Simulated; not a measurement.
## K_i (8-fold void) in KCl (Fm-3m), charge −1

Aim: the structure, spin and electronic states of K_i (8-fold void) in KCl (Fm-3m) with charge −1. The model is a cell of 54 host atoms with 1 K put in.

Program: an electronic-structure code. Level of theory: plane-wave PAW DFT, PBEsol; relaxation and single points of a defect supercell at fixed charge in a uniform background. Results are calculated unless marked as measured.

## 1. The structure

The cell holds 55 atoms: 28 K and 27 Cl. Its edges and angles: a = 13.243 Å, b = 13.243 Å, c = 13.243 Å, α = 60.0°, β = 60.0°, γ = 60.0°. It derives from KCl (space group Fm-3m). Nearest the centre at fractional (0.750, 0.083, 0.750): K55 at 0.00 Å, Cl54 at 2.70 Å, K41 at 2.70 Å, K5 at 2.70 Å, Cl40 at 2.70 Å, K37 at 2.70 Å, Cl24 at 2.70 Å, Cl42 at 2.70 Å. The cell carries charge −1.

Structure file:

```xyz
55
Lattice="0.0000 9.3644 9.3644 9.3644 0.0000 9.3644 9.3644 9.3644 0.0000" Properties=species:S:1:pos:R:3 pbc="T T T"
K     0.0000    0.0000    0.0000
Cl    3.1215    3.1215    3.1215
K     3.1215    3.1215    0.0000
Cl    6.2430    6.2430    3.1215
K     6.2430    6.2430    0.0000
Cl    9.3644    9.3644    3.1215
K     3.1215    0.0000    3.1215
Cl    6.2430    3.1215    6.2430
K     6.2430    3.1215    3.1215
Cl    9.3644    6.2430    6.2430
K     9.3644    6.2430    3.1215
Cl   12.4859    9.3644    6.2430
K     6.2430    0.0000    6.2430
Cl    9.3644    3.1215    9.3644
K     9.3644    3.1215    6.2430
Cl   12.4859    6.2430    9.3644
K    12.4859    6.2430    6.2430
Cl   15.6074    9.3644    9.3644
K     0.0000    3.1215    3.1215
Cl    3.1215    6.2430    6.2430
K     3.1215    6.2430    3.1215
Cl    6.2430    9.3644    6.2430
K     6.2430    9.3644    3.1215
Cl    9.3644   12.4859    6.2430
K     3.1215    3.1215    6.2430
Cl    6.2430    6.2430    9.3644
K     6.2430    6.2430    6.2430
Cl    9.3644    9.3644    9.3644
K     9.3644    9.3644    6.2430
Cl   12.4859   12.4859    9.3644
K     6.2430    3.1215    9.3644
Cl    9.3644    6.2430   12.4859
K     9.3644    6.2430    9.3644
Cl   12.4859    9.3644   12.4859
K    12.4859    9.3644    9.3644
Cl   15.6074   12.4859   12.4859
K     0.0000    6.2430    6.2430
Cl    3.1215    9.3644    9.3644
K     3.1215    9.3644    6.2430
Cl    6.2430   12.4859    9.3644
K     6.2430   12.4859    6.2430
Cl    9.3644   15.6074    9.3644
K     3.1215    6.2430    9.3644
Cl    6.2430    9.3644   12.4859
K     6.2430    9.3644    9.3644
Cl    9.3644   12.4859   12.4859
K     9.3644   12.4859    9.3644
Cl   12.4859   15.6074   12.4859
K     6.2430    6.2430   12.4859
Cl    9.3644    9.3644   15.6074
K     9.3644    9.3644   12.4859
Cl   12.4859   12.4859   15.6074
K    12.4859   12.4859   12.4859
Cl   15.6074   15.6074   15.6074
K     7.8037   14.0467    7.8037
```

The host's dielectric constants go in as inputs: 2.38 for the electrons alone, 5.25 with the ions, from a response run on this crystal (DFPT, PBEsol) at that run's own cell.

The cell's shortest repeat is 13.2 Å.

## 2. Relaxation, PBEsol

Each atom starts 0.05 Å or so off its site in a random direction: a symmetric start keeps its symmetry, and would miss off-centre moves and Jahn–Teller distortions. Forces are taken at one point at (¼, ¼, ¼). The cell holds 1 electron more than the neutral one, with a uniform background that keeps it neutral on the whole.

The input, qm1.relax/input.yaml:

```yaml
crystal:
  lattice:
    - [0.0, 3.12148172, 3.12148172]
    - [3.12148172, 0.0, 3.12148172]
    - [3.12148172, 3.12148172, 0.0]
  atoms:
    - { symbol: K, position: [0.0, 0.0, 0.0] }
    - { symbol: Cl, position: [0.5, 0.5, 0.5] }
  supercell: [3, 3, 3]
  defects: [{ interstitial: { symbol: K, position: [0.75, 0.083333, 0.75] } }]
total_charge: -1
basis:
  ecutwfc: 420
  xc_grid: 2
hamiltonian:
  xc: pbesol
kpoints:
  mp_grid: { grid: [1, 1, 1], shift: [0.25, 0.25, 0.25] }
scf:
  occupations: { method: fixed }
  max_iter: 60
output:
  forces: true
  charged_corrections: { epsilon: 2.38, static_epsilon: 5.25 }
relax:
  f_tol: 0.02
  max_steps: 80
  random_displacement: { amplitude: 0.05, seed: 62 }
checkpoint:
  write: "../qm1.relax.run"
  compress: false
  write_wavefunctions: true
  write_every: 100000
```

Command:

```bash
$ dft run input.yaml --threads 4 --pin off --max-ram 14131MiB --backend cpu --events-out ev --progress --plain --runs-dir out
```

Numbers of over 12 decimals in the logs are rounded to 6 here.

Output:

```text
[... repeated set-up lines and file paths are left out, and long positions are rounded to six places ...]
Engine: dft, aarch64-unknown-linux-gnu
Pseudopotentials: kind: paw
Pseudopotential: K, paw, valence charge 9, recommended cutoff 420 eV (normal), K.paw
Pseudopotential: Cl, paw, valence charge 7, recommended cutoff 420 eV (normal), Cl.paw
Functional definition: PBEsol
  exchange = pbesol_x
  correlation = pbesol_c
Crystal: 55 atoms, lattice volume = 1642.389 Å³
Basis set: ecut = 420 eV, 32143 PW (Γ), exchange–correlation on 180×180×180 points (8 copies of the dense FFT grid, shifted against one another)
Bands: 276, of which v1, the nominal top of the filled ones, is band 221 counted from 1 (220 counted from 0)
Symmetry: 1 space group operations
k-points: 1
Non-local potential: K, projectors of the file, l = 0: 3, l = 1: 2, l = 2: 2
Non-local potential: Cl, projectors of the file, l = 0: 2, l = 1: 2, l = 2: 2
PAW form: soft (Blöchl's): semilocal exchange-correlation on the pseudo side does not see the compensation charge
PAW frozen core: K, regenerated for the run's functional, and the local potential with it (the file was generated under x = pbe(κ = 0.804, μ = 0.219515), c = pbe(β = 0.066725))
PAW frozen core: Cl, regenerated for the run's functional, and the local potential with it (the file was generated under x = pbe(κ = 0.804, μ = 0.219515), c = pbe(β = 0.066725))
PAW one-centre angular grid: K, 110 points (default); XC on 64 Gauss nodes
PAW one-centre angular grid: Cl, 110 points (default); XC on 64 Gauss nodes
Initial density: superposition of atomic densities (neutral atoms scaled as one to the charged cell's electrons: chi_scale 0, normalization atom), corrected by the library's trained network
Initial wavefunctions: pseudopotential atomic-orbital guess
Functional: x = pbesol(κ = 0.804, μ = 0.123457), c = pbesol(β = 0.046)
SCF iter   1: F=—  HF=-71186.197524 eV  |F-HF|=—  |Δ(HF+E_count)|=         —  Δρ=5.93e-3  dr2=9.33e-1  ethr=1.77e-3  ⟨swp⟩=9.0  Hψ=1104  notcnv=0  defer=53
preconditioner: auto → Resta (q_TF=auto, 2.192 Å⁻¹)  ε∞=2.6  [insulator: Δε(μ)=0.568 eV  Ē_g=14.168 eV  n_scr=282 (ndim 8)  ℏωp=17.9 eV  f_vac=0.078  ε∞_Penn≈2.6]
SCF iter   2: F=—  HF=-71185.956539 eV  |F-HF|=—  |Δ(HF+E_count)|=   2.41e-1  Δρ=2.23e-3  dr2=1.33e-1  ethr=2.11e-4  ⟨swp⟩=3.0  Hψ=377  notcnv=0  defer=53
SCF iter   3: F=—  HF=-71185.950100 eV  |F-HF|=—  |Δ(HF+E_count)|=   6.44e-3  Δρ=7.23e-4  dr2=1.13e-2  ethr=3.00e-5  ⟨swp⟩=5.0  Hψ=454  notcnv=0  defer=53
SCF iter   4: F=—  HF=-71185.958770 eV  |F-HF|=—  |Δ(HF+E_count)|=   8.67e-3  Δρ=1.20e-4  dr2=3.40e-4  ethr=2.57e-6  ⟨swp⟩=4.0  Hψ=316  notcnv=0  defer=53
SCF iter   5: F=—  HF=-71185.956430 eV  |F-HF|=—  |Δ(HF+E_count)|=   2.34e-3  Δρ=3.91e-5  dr2=2.54e-5  ethr=7.68e-8  ⟨swp⟩=3.0  Hψ=474  notcnv=0  defer=53
SCF iter   6: F=-71185.956491 eV  HF=-71185.956491 eV  |F-HF|=6.62e-8  |Δ(HF+E_count)|=   6.19e-5  Δρ=1.00e-5  dr2=2.63e-6  ethr=2.26e-9  ⟨swp⟩=8.0  Hψ=1080  notcnv=0
SCF 1 converged in 6 iterations: F = -71185.956491 eV  dr2 = 2.63e-6
  greatest PAW one-centre occupation: 0.987 electrons in one spin orbital (limit 2), on the K atom at site 54 (counted from 0), in its partial waves of l = 0
relax step   1: F+E_penalty+E_count = -71185.95649146 eV  Δ(F+E_penalty+E_count) = +0.000e0 eV  max|allowed force component| = 1.158e0 eV/Å  Δτ_max = 0.0000 Å  (6 SCF iters, dr2 threshold 1.00e-5 eV, accepted)
[... the SCF cycles and remarks between the steps are left out from here to the last step ...]
relax step   2: F+E_penalty+E_count = -71186.94440687 eV  Δ(F+E_penalty+E_count) = -9.879e-1 eV  max|allowed force component| = 5.114e-1 eV/Å  Δτ_max = 0.1949 Å  (5 SCF iters, dr2 threshold 8.38e-5 eV, accepted)
relax step   3: F+E_penalty+E_count = -71187.38300948 eV  Δ(F+E_penalty+E_count) = -4.386e-1 eV  max|allowed force component| = 1.418e-1 eV/Å  Δτ_max = 0.2000 Å  (5 SCF iters, dr2 threshold 1.63e-5 eV, accepted)
relax step   4: F+E_penalty+E_count = -71187.44009034 eV  Δ(F+E_penalty+E_count) = -5.708e-2 eV  max|allowed force component| = 1.101e-2 eV/Å  Δτ_max = 0.1092 Å  (6 SCF iters, dr2 threshold 1.55e-6 eV, accepted)
iter 1 solved again at ethr=4.44e-11 eV; its pass at ethr=3.10e-3 eV (dr2=1.96e-7 eV) is discarded
SCF iter   1: F=—  HF=-71187.440077 eV  |F-HF|=—  |Δ(HF+E_count)|=         —  Δρ=2.53e-6  dr2=1.96e-7  ethr=4.44e-11  ⟨swp⟩=1.0  Hψ=673  notcnv=0  defer=52
SCF iter   2: F=-71187.440090 eV  HF=-71187.440090 eV  |F-HF|=4.35e-8  |Δ(HF+E_count)|=   1.32e-5  Δρ=1.27e-6  dr2=5.13e-8  ethr=2.26e-11  ⟨swp⟩=3.0  Hψ=895  notcnv=0
SCF 5 converged in 2 iterations: F = -71187.440090 eV  dr2 = 5.13e-8
relax step   5: F+E_penalty+E_count = -71187.44009040 eV  Δ(F+E_penalty+E_count) = -6.487e-8 eV  max|allowed force component| = 1.105e-2 eV/Å  Δτ_max = 0.0000 Å  (2 SCF iters, accepted)
NSCF: frozen V_eff on 1 k-points
the band table was solved once a step of the walk had ended and its energy, with any forces and stress, was formed, with the checks that follow a solve (1308 applications of the Hamiltonian). They found nothing against the state; [...]
SCF converged after 2 iterations
Free energy (F): -71187.440090 eV
Harris-Foulkes:  -71187.440090 eV  (|F-HF|=4.35e-8)
Internal energy: -71187.440090 eV  (E = F + TS)
E sigma→0 (E₀):  -71187.440090 eV
Fermi energy:    6.232298 eV
--- Per-component energies (eV) ---
  E_band       = -3526.124332
  E_kinetic    = 11486.273454
  E_local      = -22696.275286  (includes V_loc(G=0)·N_el)
  E_nonlocal   = 1164.968194
  E_hartree    = 7581.978010
  E_xc         = -6624.802847
  E_vxc        = -7894.176007  (∫ρ·V_xc dr)
  E_paw        = -38660.249685  (= ΣΔE_a)
  E_vpaw       = -750.874651  (= ΣTr[D̂ρ^β])
  E_aug_tail   = 0.002442  (compensation charges beyond the density's cutoff)
  E_ewald      = -23444.472825
  E_core_change = 5.138451  (= ΣΔE_core)
  E_smearing   = -0.000000  (= −TS)
  E_closure    = -0.000000  (closes the sum)
  E_deformation_potential = -10.407589  (in the stress; not in F)
  Σ components = -71187.440090   (vs F -71187.440090, Δ=0.00e0)
--- Forces (eV/Å), atoms counted from 1 ---
  atom   1  K     -0.00029764    -0.00153377    -0.00016013
  atom   2  Cl     0.00009644     0.00094699    -0.00005423
  [... 2 atoms left out ...]
  atom   5  K     -0.01087298     0.01016844     0.01104873
  [... 18 atoms left out ...]
  atom  24  Cl    -0.00123753    -0.00345562    -0.00204784
  [... 11 atoms left out ...]
  atom  36  Cl    -0.00019696    -0.00044009    -0.00008651
  atom  37  K      0.00902378     0.00944284    -0.01073578
  [... 2 atoms left out ...]
  atom  40  Cl    -0.00046449    -0.00290857    -0.00238171
  atom  41  K     -0.00675127    -0.00570885    -0.00502128
  atom  42  Cl    -0.00051187     0.00195718     0.00095482
  [... 4 atoms left out ...]
  atom  47  K      0.00968760    -0.01102645     0.01011616
  [... 6 atoms left out ...]
  atom  54  Cl     0.00010099    -0.00013126    -0.00280814
  atom  55  K      0.00201194     0.00288849     0.00112205
  max |Σ_I F_I| component: 2.83e-6 eV/Å
--- Charged-cell corrections in eV (Makov–Payne, q = -1.000 e, ε = 5.250) ---
  F (periodic)     = -71187.440090  (uncorrected; the corrections below are reported, never added to it)
  E_corr1          = +0.335720  (monopole, q²α_M/2εL)
  F Makov-Payne    = -71187.104371  (F + E_corr1; no measured alignment; for a localised charge, not one spread in a band: unchecked)
  no potential alignment in this run, which stands beside a crystal: run the host's input off dft write-host-input, and read the two finished runs by dft place-levels (neither reads a slab, a wire or a sheet, whose cell leaves a vacuum)
--- Band table (eV) ---
  k-point 0: bands = ["-26.6990", "-26.3430", "-26.3353", "-26.3342", [... 268 left out ...] "9.5502", "9.5526", "9.5838", "9.7119"]
--- Relaxed structure (5 steps of the walk, 5 accepted, 0 SCFs on fresh bases) ---
  F+E_penalty+E_count = -71187.44009040 eV   max|allowed force component| = 1.105e-2 eV/Å
  atoms:
    - { symbol: K, position: [0.002147, -0.001273, 0.002432] }
    - { symbol: Cl, position: [0.166405, 0.166553, 0.166901] }
    [... 2 atoms left out ...]
    - { symbol: K, position: [0.042280, -0.014372, 0.652377] }
    [... 18 atoms left out ...]
    - { symbol: Cl, position: [0.488572, 0.170288, 0.837324] }
    [... 11 atoms left out ...]
    - { symbol: Cl, position: [0.495009, 0.828886, 0.837732] }
    - { symbol: K, position: [0.651960, -0.013796, 0.042654] }
    [... 2 atoms left out ...]
    - { symbol: Cl, position: [0.837009, 0.170136, 0.488764] }
    - { symbol: K, position: [0.651995, -0.014196, 0.652937] }
    - { symbol: Cl, position: [0.836376, 0.170889, 0.837288] }
    [... 4 atoms left out ...]
    - { symbol: K, position: [0.652078, 0.376179, 0.652670] }
    [... 6 atoms left out ...]
    - { symbol: Cl, position: [0.836633, 0.822441, 0.836540] }
    - { symbol: K, position: [0.749809, 0.083718, 0.749963] }
```

The job ended after 71 s (4 threads of Arm Neoverse V2, shared host; peak memory 2.6 GiB; 4.6 min of CPU time).

The steps of the relaxation:

```tsv
step	energy less that of the first step (eV)	largest force component (eV/Å)
1	0.0000	1.1581
2	-0.9879	0.5114
3	-1.4265	0.1418
4	-1.4836	0.0110
5	-1.4836	0.0110
```

The atoms that moved most (Å, from the sites as typed, ahead of the random displacement, the mean shift of all atoms taken out):

```tsv
atom	dx	dy	dz	length
K47	0.269	-0.265	0.267	0.462
K5	-0.270	0.265	0.264	0.461
K37	0.269	0.265	-0.264	0.461
K41	-0.263	-0.263	-0.268	0.458
Cl42	0.075	0.069	0.071	0.124
Cl40	-0.074	-0.068	0.070	0.122
Cl24	0.070	-0.067	-0.070	0.119
Cl54	-0.074	0.064	-0.068	0.119
```

The largest force component ends at 0.0110 eV/Å, within the tolerance of 0.02 eV/Å. The energy fell by 1.48 eV, counted from the randomly displaced start.

Neighbours of K55 at the end:

```tsv
atom	distance (Å)
Cl42	2.823
Cl40	2.824
Cl24	2.825
Cl54	2.825
K47	3.162
K5	3.163
K37	3.165
K41	3.166
```

(Continued in part 2 of 2.)

[Logs are printed without paths, hosts, clocks, repeated set-up lines and the standing remarks that a program may print on its own settings, such as how far it seeks lower states.]

[Hosts, paths, dates, database ids (printed as entryN), source tags and the programs' standing remarks are cut or masked in the printed files.]

[A defect's name tells the site on which it was built; relaxed atoms can leave that site.]

[For some hosts the program warned that the k-mesh of the response run may be too coarse for force constants and the static dielectric constant; such warnings are not shown here.]
